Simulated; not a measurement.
# Bands by layer and vacuum level of the (001) face of hcp Hf (6-atom slab), part 3 of 3

How far below the vacuum do the levels of the (001) face of hcp Hf (6-atom slab) lie, and where along the normal do they sit? Spin–orbit coupling is left out of the bands unless a step names it.

DFT, PBEsol, plane-wave PAW, default files, scalar-relativistic.

So far, work function, upper face (eV): step 3 (relaxation) 4.41; step 4 (bands by layer) 4.41.

### 5. Before relaxation

The unrelaxed cell shows how much of the result comes from relaxation.

File input.yaml:

```yaml
crystal:
  lattice:
    - [3.1967, 0.0, 0.0]
    - [-1.59835, 2.7684234083, 0.0]
    - [0.0, 0.0, 26.6445]
  atoms:
    - { symbol: Hf, position: [0.333333333, 0.666666667, 0.737281615] }
    - { symbol: Hf, position: [0.666666667, 0.333333333, 0.642368969] }
    - { symbol: Hf, position: [0.333333333, 0.666666667, 0.547456323] }
    - { symbol: Hf, position: [0.666666667, 0.333333333, 0.452543677] }
    - { symbol: Hf, position: [0.333333333, 0.666666667, 0.357631031] }
    - { symbol: Hf, position: [0.666666667, 0.333333333, 0.262718385] }
kpoints:
  mp_grid: { grid: [12, 12, 1] }
scf:
  occupations: { method: fermi_dirac, width: 0.05 }
  n_extra_bands: 9
hamiltonian:
  xc: pbesol
  pseudopotentials: { kind: paw }
output:
  forces: true
  write_potential: true
  volumetric_format: []
  efg: { contact_densities: true }
  dos:
    projected: true
    de: 0.05
    e_range: [-30, 12]
    method: { smearing: { sigma: 0.15, scheme: gaussian } }
  eigenstates:
    kpoints:
      - [0.33333333, 0.33333333, 0.0]
      - [0.31666667, 0.31666667, 0.0]
      - [0.3, 0.3, 0.0]
      - [0.28333333, 0.28333333, 0.0]
      - [0.26666667, 0.26666667, 0.0]
      - [0.25, 0.25, 0.0]
      # [... 40 more points ...]
      - [0.36666667, 0.26666667, 0.0]
      - [0.35, 0.3, 0.0]
    e_range: [-8.0, 4.0]
    unfold:
      supercell_matrix: [[1, 0, 0], [0, 1, 0], [0, 0, 1]]
      layers:
        axis: 3
        edges: [0.112594, 0.405087, 0.405187, 0.594813, 0.594913, 0.887406]
```

Started as:

```
> dft run input.yaml --threads 4 --pin off --max-ram 12288MiB --backend cpu --events-out ev --progress --plain --runs-dir out
```

Numbers of over 12 decimals in the logs are rounded to 6 here.

Log:

```text
[...]
Crystal: 6 atoms, lattice volume = 235.799 Å³
Basis set: ecut = 420 eV, 4661 PW (Γ), exchange–correlation on 48×48×360 points (8 copies of the dense FFT grid, shifted against one another)
Bands: 87, of which v1, the nominal top of the filled ones, is band 78 counted from 1 (77 counted from 0)
Symmetry: 12 space group operations
[...]
k-points: 19 of 144
[...]
SCF iter   1: F=—  HF=-93586.092321 eV  |F-HF|=—  |Δ(HF+E_count)|=         —  Δρ=1.19e-2  dr2=1.73e1  ethr=1.77e-3  ⟨swp⟩=5.5  Hψ=5150  notcnv=0
[...]
SCF iter   9: F=-93585.861374 eV  HF=-93585.861374 eV  |F-HF|=7.30e-8  |Δ(HF+E_count)|=   9.81e-7  Δρ=4.83e-6  dr2=7.64e-8  ethr=6.41e-11  ⟨swp⟩=10.1  Hψ=16435  notcnv=0
SCF 1 converged in 9 iterations: F = -93585.861374 eV  dr2 = 7.64e-8
[...]
SCF converged after 9 iterations
Free energy (F): -93585.861374 eV
[...]
Internal energy: -93585.793199 eV  (E = F + TS)
E sigma→0 (E₀):  -93585.827286 eV
Entropy (-TS):   -0.068175 eV (-11.363 meV/atom)
Fermi energy:    9.435012 eV
[...]
--- Forces (eV/Å), atoms counted from 1 ---
  atom   1  Hf    -0.00000000    -0.00000000    -0.83558581
  atom   2  Hf     0.00000000     0.00000000     0.73829296
  atom   3  Hf     0.00000000    -0.00000000    -0.11855980
  atom   4  Hf     0.00000000     0.00000000     0.11855980
  atom   5  Hf     0.00000000    -0.00000000    -0.73829296
  atom   6  Hf     0.00000000     0.00000000     0.83558581
  max |Σ_I F_I| component: 2.22e-16 eV/Å
[...]
atom   1  Hf V_zz =    +9.969520   η = 0.0000   by run symmetry: allowed
            electrostatic potential = -14172.685050 V   contact ρ = 7519177.131044 e/Å³
  atom   2  Hf V_zz =    +6.059531   η = 0.0000   by run symmetry: allowed
            electrostatic potential = -14173.132908 V   contact ρ = 7519146.965630 e/Å³
  atom   3  Hf V_zz =   +11.446308   η = 0.0000   by run symmetry: allowed
            electrostatic potential = -14173.072744 V   contact ρ = 7519151.786362 e/Å³
  atom   4  Hf V_zz =   +11.446308   η = 0.0000   by run symmetry: allowed
            electrostatic potential = -14173.072744 V   contact ρ = 7519151.786362 e/Å³
  atom   5  Hf V_zz =    +6.059531   η = 0.0000   by run symmetry: allowed
            electrostatic potential = -14173.132908 V   contact ρ = 7519146.965630 e/Å³
  atom   6  Hf V_zz =    +9.969520   η = 0.0000   by run symmetry: allowed
            electrostatic potential = -14172.685050 V   contact ρ = 7519177.131044 e/Å³
--- Band table (eV; the first three rows and the last of 19) ---
  k-point 0: bands = [... 74 lower, 9.7229, 9.7644, 10.0442, 10.3368, 10.4732, 10.4732, 10.4851, 10.4851, ... 5 higher]
  k-point 1: bands = [... 74 lower, 9.5202, 9.7008, 9.8072, 10.1493, 10.2080, 10.3401, 10.3741, 10.6261, ... 5 higher]
  k-point 2: bands = [... 74 lower, 9.1995, 9.2907, 9.4721, 9.6761, 9.7188, 9.9905, 10.3008, 10.4354, ... 5 higher]
  k-point 18: bands = [... 74 lower, 8.0769, 8.3943, 8.3943, 9.3313, 9.3313, 9.5718, 9.5718, 9.6111, ... 5 higher]
```

The job ended after 26 s (4 threads of Arm Neoverse V1, shared host; peak memory 1.1 GiB; 97 s of CPU time).

Numbers from this step:

```
free energy                                    : -93585.8614 eV
energy at zero smearing                        : -93585.8273 eV
smearing term TS                               : 0.06818 eV
Fermi energy                                   : 9.435 eV
share of occupied states in no projected shell : 0.0043 of the occupied states in the window
DOS at the Fermi level                         : 8.214 states/eV/cell
work function, upper face                      : 4.452 eV
work function, lower face                      : 4.452 eV
```

A(k,E), total over k along the path and E. Zero: Fermi level.

Values in eV⁻¹, 12 rows by 16 columns, each cell a mean:
```
 1.0  2.8  4.2  3.8  4.7  7.1 10.8  9.2  5.1  4.7  5.5  6.4  4.8  5.3  3.3  1.0
 7.9  5.2  3.9  3.1  4.6  5.5  5.2  5.3  5.5  3.8  3.4  2.7  2.5  3.6  5.5  7.8
 2.4  4.6  4.3  5.3  4.9  2.2  0.9  1.4  3.6  4.7  3.2  1.8  0.9  1.4  3.7  2.6
 7.0  5.5  5.9  3.5  0.7  0.2  0.1  0.1  0.3  1.9  3.5  3.8  4.4  4.1  4.1  7.2
 5.8  4.0  1.9  1.9  0.4  0.1  0.1  0.1  0.1  0.9  1.9  1.9  1.6  2.6  4.7  5.5
 0.3  2.4  2.0  1.3  1.7  0.3  0.1  0.1  1.1  1.8  2.0  3.2  4.4  4.4  2.9  0.4
 0.1  0.3  2.1  1.3  1.4  1.9  1.3  1.7  1.7  1.3  1.7  3.2  2.9  1.8  0.2  0.1
 0.1  0.1  0.7  1.6  1.1  1.4  1.4  1.4  1.2  1.3  1.9  0.6  0.2  0.1  0.1  0.1
 0.0  0.0  0.1  1.3  1.3  1.0  1.2  1.0  1.2  1.6  0.7  0.1  0.1  0.0  0.0  0.0
 0.0  0.0  0.0  0.2  1.5  1.2  1.3  1.2  1.5  1.0  0.1  0.0  0.0  0.0  0.0  0.0
 0.0  0.0  0.0  0.0  0.5  1.6  1.4  1.7  1.1  0.1  0.0  0.0  0.0  0.0  0.0  0.0
 0.0  0.0  0.0  0.0  0.0  0.3  1.0  0.7  0.1  0.0  0.0  0.0  0.0  0.0  0.0  0.0
```
Columns: k along the path (Å⁻¹) from 0 to 3.10; rows upwards: E (eV) from -7.7 to 1.29.

Peaks of A(k,E) at the labelled points: for each region the eleven nearest the zero at most, each over 6 % of that point's highest, and the highest may be left out; weight and spread sum the levels within three half widths or 0.3 eV, so near peaks share levels. Peaks of the spectral function, the first 40 of 79 rows:

```tsv
point	weight on	E (eV)	A (1/eV)	weight near the peak	rms spread of levels (eV)
K	total	-1.98	6.242	6	0.098
K	total	-1.74	19.07	7	0.143
K	total	-1.38	11.12	3	0.044
K	total	-1.04	8.977	2	0
K	total	-0.1	9.711	6	0.124
K	total	0.16	16.38	8	0.191
K	total	0.44	9.383	4	0.129
K	top	-1.72	5.418	1.934	0.141
K	top	-1.38	3.339	0.908	0.047
K	top	-1.04	4.235	0.987	0
K	top	-0.1	3.047	2.182	0.119
K	top	0.16	6.459	3.009	0.185
K	top	0.44	3.846	1.821	0.129
K	middle	-1.98	3.357	2.807	0.102
K	middle	-1.76	8.501	3.128	0.14
K	middle	-1.4	4.455	1.406	0.115
K	middle	-0.1	3.614	1.635	0.121
K	middle	0.14	3.73	1.981	0.192
K	middle	0.44	1.688	0.358	0.047
Γ	total	-7.14	4.079	1	0
Γ	total	-6.56	4.113	1	0
Γ	total	-5.76	4.079	1	0
Γ	total	-4.88	4.105	1	0
Γ	total	-4.14	4.177	1	0
Γ	total	-3.78	4.15	1	0
Γ	total	-0.08	8.515	2	0.002
Γ	total	0.3	8.378	2	0.021
Γ	total	0.62	5.677	3	0.234
Γ	total	1.04	19.87	10	0.13
Γ	total	1.26	17.24	9	0.11
Γ	top	-7.14	0.916	0.22	0
Γ	top	-6.56	1.746	0.43	0
Γ	top	-5.76	1.402	0.343	0
Γ	top	-4.88	1.38	0.335	0
Γ	top	-4.14	1.757	0.43	0
Γ	top	-3.78	1.027	0.238	0
Γ	top	-0.08	3.587	0.857	0.002
Γ	top	0.3	2.63	0.606	0.02
Γ	top	0.62	1.977	1.025	0.225
Γ	top	1.06	5.448	3.309	0.132
```

The DOS has structure finer than the step of the table below, so its rows give means over 2 eV, whole bins alone (the curve runs from -30.0 to 0.925 eV). Peaks (eV: height): total -12.2: 92.2, -11.8: 185; Hf 4f -12.2: 92.1, -11.8: 185; Hf 5d -2.5: 4.96, -0.9: 8.86, 0.3: 9.06; Hf 6s -5.0: 1.08, -4.5: 1.40, -3.7: 1.76, -3.1: 1.58; Hf 6p* -0.9: 0.418, 0.3: 0.812.

* holds the states left over by the projection beside any projected weight of its own. The DOS by E, zero at the Fermi level; means over each step; values in states/eV/cell:

```tsv
E (eV)	total	Hf 4f	Hf 5d	Hf 6s	Hf 6p*
-14	0	0	0	0	0
-12	42.0	42.0	0.0160	0.00232	0.00143
-10	0	0	0	0	0
-8	0.0188	0	3.5e-5	0.0187	1.3e-4
-6	0.612	0	0.0370	0.561	0.0136
-4	2.39	8.2e-4	1.12	1.20	0.0580
-2	5.30	0.00319	4.57	0.587	0.144
```

This run's widths, added to any smearing of the DOS itself: Gaussian 0.2 eV, Lorentzian 0.1 eV plus 0.08 an eV of depth. The intensity by binding energy, zero at the Fermi level; values in % of the maximum within 13 eV:

```tsv
binding energy (eV)	21.2 eV	100 eV	400 eV	1486.7 eV	5950 eV
0	45.0	1.29	0.411	1.31	6.33
2	49.7	1.41	0.531	1.56	7.34
4	11.7	0.818	0.579	0.872	3.24
6	1.08	0.973	0.935	0.981	1.60
8	0.283	2.11	2.11	2.11	2.19
10	0.147	8.60	8.70	8.73	8.76
12	-	97.6	95.9	95.4	95.2
14	-	7.31	7.02	6.93	6.92
16	-	1.94	1.89	1.87	1.87
18	-	0.877	0.857	0.851	0.855
20	-	0.498	0.487	0.484	0.488
22	-	0.320	0.314	0.312	0.316
24	-	0.223	0.219	0.218	0.221
26	-	0.164	0.161	0.161	0.165
28	-	0.126	0.124	0.124	0.134
```

Maxima picked by a test of local sharpness, so broad peaks and shoulders can be missing; peaks within 0.45 eV of a curve's cut are left out. Valence peaks, by row:

```tsv
photon energy (eV)	binding energy (eV)	height (% of the maximum within 13 eV)	main shell	its share (%)
21.2	2.35	51.47	Hf 5d	99.79
21.2	0.95	100	Hf 5d	99.75
100	11.9	100	Hf 4f	99.99
400	11.85	100	Hf 4f	100
1487	11.85	100	Hf 4f	99.99
5950	11.85	100	Hf 4f	99.95
5950	2.35	7.903	Hf 5d	84.99
5950	0.95	13.88	Hf 5d	93.33
```

The planar mean, electrostatic potential oscillates, so the rows of the table below give means over windows of 2.52 Å about each position, cut where the curve ends. Its maxima inside the range that stand out by 2 % of the span (Å: eV): 8.3: -0.289, 10.8: -0.517, 13.3: -0.616, 15.8: -0.517, 18.4: -0.289. Its minima: 7.0: -13.8, 9.5: -13.5, 12.0: -13.5, 14.7: -13.5, 17.2: -13.5, 19.7: -13.8.

From the Fermi level. Table of planar mean, electrostatic potential by z; means over each step:

z (Å), planar mean, electrostatic potential (eV) and a bar from the least value:
```
     1.26        4.5 ##############################
     3.78        4.3 ##############################
     6.30       -5.7 ####
     8.82       -7.2 
    11.34       -7.3 
    13.86       -7.3 
    16.38       -7.3 
    18.90       -7.3 
    21.42        1.3 ######################
    23.94        4.4 ##############################
    26.46        4.5 ##############################
```

Spectra as before, but with a recipe of its own (widths, and in some runs the light), which changes peak heights and what is resolved: Gaussian 0.2 eV, Lorentzian 0.1 eV plus 0.08 times the binding energy, unpolarised light, analyser at 60°, emission 0° from the normal, Fermi edge at 77 K; some photon energies differ too.

Levels are drawn here with a half width of 0.08 eV, so heights of A(k,E) don't compare between steps with other widths.

The two runs compared:

```tsv
quantity	this run	base run	difference
work function, upper face (eV)	4.4522	4.4143	0.0379
work function, lower face (eV)	4.4522	4.4143	0.0379
DOS at the Fermi level (states/eV/cell)	8.2137	6.6828	1.53
```

The two runs differ clearly in the work function, upper face: 4.45 eV against 4.41 eV.

### 6. Summary of results

```json
{
 "work function": "4.41 eV",
 "states held at the top": "0.20 eV at K (49 % on each face); 0.21 eV at K (49 % on each face); -1.14 eV at K (49 % on each face)",
 "Hf 5d centre of the filled part above −10 eV, from the plotted curve, layer 1": "-1.45 eV",
 "Hf 5d centre of the filled part above −10 eV, from the plotted curve, layer 3": "-1.72 eV",
 "Hf 5d centre of the filled part above −10 eV, from the plotted curve, middle": "-1.72 eV"
}
```

In words: The Fermi level of the (001) face of hcp Hf (6-atom slab) lies 4.41 eV below the vacuum. 3 levels of weight over 0.3 between −3.0 and 1.3 eV at the labelled points keep to the outer layers (over 36 % in the top region, under 6 % in the middle), as surface states do (in so thin a slab a quantum-well level with a node in the middle can look the same); of these the nearest to the zero is at 0.20 eV (K), an empty state that only inverse or two-photon photoemission would see. At 21.2 eV the valence spectrum has its highest listed peaks within 10.2 eV at 0.2 eV (Hf 5d), 1.1 eV (Hf 5d) and 2.5 eV (Hf 5d). At 1486.7 eV the valence spectrum has its highest listed peak within 13 eV at 11.8 eV (Hf 4f). The shell named is the one with most of the intensity, cross sections included, not always the one with most states there. With the starting positions, the work function moves from 4.41 to 4.45 eV. Semilocal functionals put filled localised shells such as Hf 4f too near the top of the filled states. The window's lower edge cuts through the Hf 5p line, so its counts, centres and shares of the area are artefacts of the cut. Small or evenly spaced maxima in the DOS and spectra can be ripples of the k-mesh or the slab's few quantum-well levels. Spin–orbit coupling is left out, which matters for the heavy atoms here. The slab's own atoms span 12.3 Å, so bulk bands appear as a few quantum-well levels, and states of the two faces can mix.

[Logs are printed without paths, hosts, clocks, repeated set-up lines and the standing remarks that a program may print on its own settings, such as how far it seeks lower states.]

[Hosts, paths, dates, database ids (printed as entryN), source tags and the programs' standing remarks are cut or masked in the printed files.]

[Maps of the electrostatic potential energy from the program leave out the sawtooth potential of an applied field or a dipole correction, so their vacuum need not be flat; work functions include it.]
